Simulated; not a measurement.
**Predicting a coupling of Mn3Si from a short series in isotropic strain**

One exchange coupling of Mn3Si was computed for several values of isotropic strain. Fit a simple law to all rows but one, and predict the row left out.

Method: PBEsol; plane-wave spin-polarised DFT, collinear, PAW, exchange couplings from one run's states; PAW set soft_1.

### 1. The structure

The structure is cubic, space group Fm-3m (No. 225). The conventional cell has a = 5.722 Å, b = 5.722 Å, c = 5.722 Å, α = 90.00°, β = 90.00°, γ = 90.00°. Mn has 8 Mn at 2.48 Å and 6 Si at 2.86 Å nearest. Mn has 4 Mn at 2.48 Å and 4 Si at 2.48 Å nearest. Nearest to Si lie 14 Mn at 2.48 to 2.86 Å. Farther neighbours are not listed.

### 2. The reference run

input.yaml

```yaml
crystal:
  lattice:
    - [0.0, 2.861, 2.861]
    - [2.861, 0.0, 2.861]
    - [2.861, 2.861, 0.0]
  atoms:
    - { symbol: Mn, position: [0.5, 0.5, 0.5], spin: 2.5 }
    - { symbol: Mn, position: [0.25, 0.25, 0.25], spin: -0.8 }
    - { symbol: Mn, position: [0.75, 0.75, 0.75], spin: -0.8 }
    - { symbol: Si, position: [0.0, 0.0, 0.0] }
magnetization:
  spin_polarized: true
kpoints:
  mp_grid: { grid: [12, 12, 12] }
  band_path:
    path:
      - [0.0, 0.0, 0.0]
      - [0.5, 0.0, 0.5]
      - [0.625, 0.25, 0.625]
      - [0.375, 0.375, 0.75]
      - [0.0, 0.0, 0.0]
      - [0.5, 0.5, 0.5]
      - [0.5, 0.25, 0.75]
    npoints: 11
hamiltonian:
  xc: pbesol
  pseudopotentials: { kind: paw, paw: { folder: soft_1 }, xc_functional: pbe }
scf:
  occupations: { method: fermi_dirac, width: 0.1 }
  lower_state_search: "off"
output:
  write_bands: true
  eigenstates:
    nscf_kmesh: { grid: [12, 12, 12] }
    top_band: c50
    exchange_couplings: { magnetic: [{ species: Mn }] }
checkpoint:
  read: ground.run
```

The run is started by

```console
$ dft run input.yaml --threads 4 --pin off --max-ram 8192MiB --backend cpu --events-out ev --progress --plain --runs-dir out
```

Numbers of over 12 decimals in the logs are rounded to 6 here.

The log of the run:

```text
[...]
k-point 0 ↑: bands = [... 21 lower, 16.8974, 16.8974, 17.7425, 17.7425, 17.7425, 18.2683, 18.2683, 20.3855, ... 3 higher]
  k-point 1 ↑: bands = [... 21 lower, 16.8826, 16.8826, 17.6105, 17.6567, 17.6567, 18.2565, 18.2565, 20.4408, ... 3 higher]
  k-point 2 ↑: bands = [... 21 lower, 16.8390, 16.8390, 17.3386, 17.4468, 17.4468, 18.1909, 18.1909, 20.4094, ... 3 higher]
  k-point 71 ↓: bands = [... 21 lower, 15.5238, 16.0369, 16.2818, 17.9712, 17.9712, 18.1059, 18.1059, 18.3970, ... 3 higher]
[key lines of the parts left out:]
SCF converged after 3 iterations
Magnetization: 1.0475 μB (25.0237 up, 23.9763 down)
Free energy (F): -12229.115477 eV
Fermi energy:    17.002078 eV
```

Run time: 6.3 min. Hardware: 4 threads of Arm Neoverse V2, shared host; peak memory 1.8 GiB.

The state is ferrimagnetic, the couplings are taken by the formula for constrained moments, and E = −Σ J_ij e_i·e_j over ordered pairs of unit vectors. The series follows the Mn–Mn pairs at 2.48 Å that are the strongest in this run. The other runs scale the cell and the atoms with it by 1 + ε, without relaxing, and converge the same order anew.

### 3. The series

| strain ε (%) | J (meV) | mean-field temperature (K) | largest moment (μB) | cheapest rotation on the mesh | gap |
| --- | --- | --- | --- | --- | --- |
| -4 | -0.643 | 175 | 1.82 | negative | none |
| -2 | -2.562 | 149 | 2.19 | negative | none |
| -1 | -3.675 | 150 | 2.35 | negative | none |
| 0 | -4.756 | 154 | 2.50 | negative | none |
| +1 | ? | ? | ? | ? | ? |
| +2 | -6.599 | 186 | 2.77 | negative | none |
| +4 | -7.553 | 202 | 3.00 | not negative | none |

The cheapest rotation is the lowest energy of a small turn of the moments; a negative one marks a state that is not the lowest by its couplings. Wanted: J at strain ε = +1 %.

### 4. The fit

J is a net of several terms, and no law is assured; as a first guess try a power of the distance, |J| ∝ d^(−n), a straight line of ln|J| against ln(1 + ε): ln|J| = a + b ln(1 + ε), with n = −b.

| x = ln(1 + ε) | y = ln\|J\| | x − x̄ | y − ȳ | fit |
| --- | --- | --- | --- | --- |
| -0.04082 | -0.4416 | -0.0388 | -1.65 | 0.09698 |
| -0.02020 | 0.9408 | -0.0182 | -0.271 | 0.6891 |
| -0.01005 | 1.302 | -0.00804 | 0.0901 | 0.9806 |
| 0 | 1.559 | 0.00201 | 0.348 | 1.269 |
| 0.01980 | 1.887 | 0.0218 | 0.675 | 1.838 |
| 0.03922 | 2.022 | 0.0412 | 0.810 | 2.395 |

With x̄ = -0.002009 and ȳ = 1.212, least squares gives b = Σ(x − x̄)(y − ȳ)/Σ(x − x̄)² = 28.71 and a = ȳ − b x̄ = 1.269. At x = 0.009950 the line gives y = 1.555, so J = -4.73 meV.

### 5. Summary of results

```json
{
 "J predicted by the fit": "-4.73 meV",
 "J of the withheld run": "-5.75 meV",
 "mean-field temperature of the withheld run": "171 K",
 "largest moment of the withheld run": "2.64 μB",
 "its cheapest rotation and gap": "negative, none"
}
```

**Reading.** The fit predicts -4.73 meV, and the withheld run gave -5.75 meV: a miss of 18 %. The line holds the rows used within 72 % of J, so this law does not describe the series. No exponent is read from so poor a fit. In 6 of the 7 runs the program gave no Tyablikov temperature (state not lowest). At -4 and -2 another pair is stronger than the one followed. Where the cheapest rotation is negative the state is not the lowest by its own couplings, or nearly so, and the mean-field temperature can be that of another order; the fit is made on J alone.

**Limits.** Computed site moments are counted inside spheres whose size follows the cell. Atoms were strained with the cell and not relaxed. Temperatures are mean-field values for classical spins, which lie above the model's own transition. Against total energies, these couplings put the other orders at 5.4 meV («antiferro q=(0,0,1/2) +−−+−+», self-consistent 5.2) a magnetic atom above «ferri +−−» (free energies at a smearing of 0.1 eV; pairs out to 7.4 Å, the last 1 Å of which moves the sums by up to 2.1 meV; q in fractions of the reciprocal vectors of the smallest cell). The cell is a database entry; whether it is the phase that this substance takes at low temperature was not checked, so the results belong to this structure alone. The program's own search for lower states was off in the run that this rests on.

[Logs and program files are shortened in this print: banners, set-up blocks, solver, clock and traceback lines can be left out without a mark of their own.]

[Logs are printed without paths, hosts, clocks, repeated set-up lines and the standing remarks that a program may print on its own settings, such as how far it seeks lower states.]

[Hosts, paths, dates, database ids (printed as entryN), source tags and the programs' standing remarks are cut or masked in the printed files.]

[Where a cell is said to come from a database of computed structures, the database is the Materials Project.]
